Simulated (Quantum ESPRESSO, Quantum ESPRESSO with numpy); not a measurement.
## SiC (Moissanite 3C): strain of the first free axis against imposed strain, fitted and tested on a withheld row

System: SiC (Moissanite 3C), 1 Si and 1 C in the cell. From the study “SiC (Moissanite 3C) under biaxial strain, [001] free”.

Method: DFT PBE, scalar-relativistic, plane waves, PseudoDojo norm-conserving pseudopotentials, table sr-pbe-0.4.1-standard (Quantum ESPRESSO 7.5). Settings shared by all rows: cutoff 82 Ry, 8×8×8 k-mesh. Under compression the gap changes by -100 meV for each per cent of compression (line through 5 points, worst residual 0 meV). Under tension the gap changes by -155 meV for each per cent of tension (line through 5 points, worst residual 2 meV). The strain splits the valence top: the next level lies 116 meV below it at -1 % and 109 meV below it at +1 %. Without spin–orbit coupling, spacings that are not well above its splitting, and the hole masses, are not those of the real crystal. Semilocal functionals usually give gaps that are too small, and light masses that are too light along with them.

In-plane strain imposed, axis [001] free.

The table, with one value held back:

| imposed strain | strain of the first free axis |
| --- | --- |
| -0.02 | 0.01292 |
| -0.015 | 0.00977 |
| -0.01 | 0.00657 |
| -0.005 | ? |
| 0 | 0.00000 |
| 0.005 | -0.00332 |
| 0.01 | -0.00663 |
| 0.015 | -0.01001 |
| 0.02 | -0.01347 |

Choose a law, fit it, and give the withheld strain of the first free axis (imposed strain = -0.005).

**Law.** Within linear elasticity a free axis answers in proportion to the imposed strain x; a constant takes up the residual stress of the start and a quadratic term the anharmonic part. In symbols, η = c0 + c1 x + c2 x².

**Fit.** Least squares on 8 rows gives c0 = 2.1172e-5, c1 = -0.659741 and c2 = -0.705543.

| imposed strain | computed | fit | computed − fit |
| --- | --- | --- | --- |
| -0.02 | 0.01292 | 0.012934 | -0.000014 |
| -0.015 | 0.00977 | 0.009759 | 0.000011 |
| -0.01 | 0.00657 | 0.006548 | 0.000022 |
| 0 | 0.00000 | 0.000021 | -0.000021 |
| 0.005 | -0.00332 | -0.003295 | -0.000025 |
| 0.01 | -0.00663 | -0.006647 | 0.000017 |
| 0.015 | -0.01001 | -0.010034 | 0.000024 |
| 0.02 | -0.01347 | -0.013456 | -0.000014 |

The ratio is c1 = -0.66, which is −2C12/C11.

**Prediction.** At imposed strain = -0.005 the law predicts 0.003302. The computed value is 0.00332, 0.000018 above the prediction (0.5 % of it). The row lies between fitted rows, so this is an interpolation. The miss is about equal to the rms residual of the fit, 0.000019.

Measured cost of this study's runs, whether or not they are used above (Quantum ESPRESSO's pw.x, PBE, SiC, 2 atoms, cutoff 82 Ry), all on 4 MPI ranks of Intel Xeon at 2.70GHz, shared host:

| run | k-mesh | dense mesh | runs | wall time |
| --- | --- | --- | --- | --- |
| SCF | 8×8×8 | – | 20 | 4.5 to 9.3 s each |
| cell relaxation | 8×8×8 | – | 1 | 19 s |
| states at fixed density | 16×16×16 | 16×16×16 | 1 | 15 s |
| bands at fixed density | – | – | 26 | 3.1 to 25 s each |
| states at fixed density | 12×12×12 | 12×12×12 | 8 | 15 to 17 s each |

Each time is that of one step. Some steps read the files of earlier runs, which need not all be listed here.

[Hosts, paths, dates, database ids (printed as entryN), source tags and the programs' standing remarks are cut or masked in the printed files.]
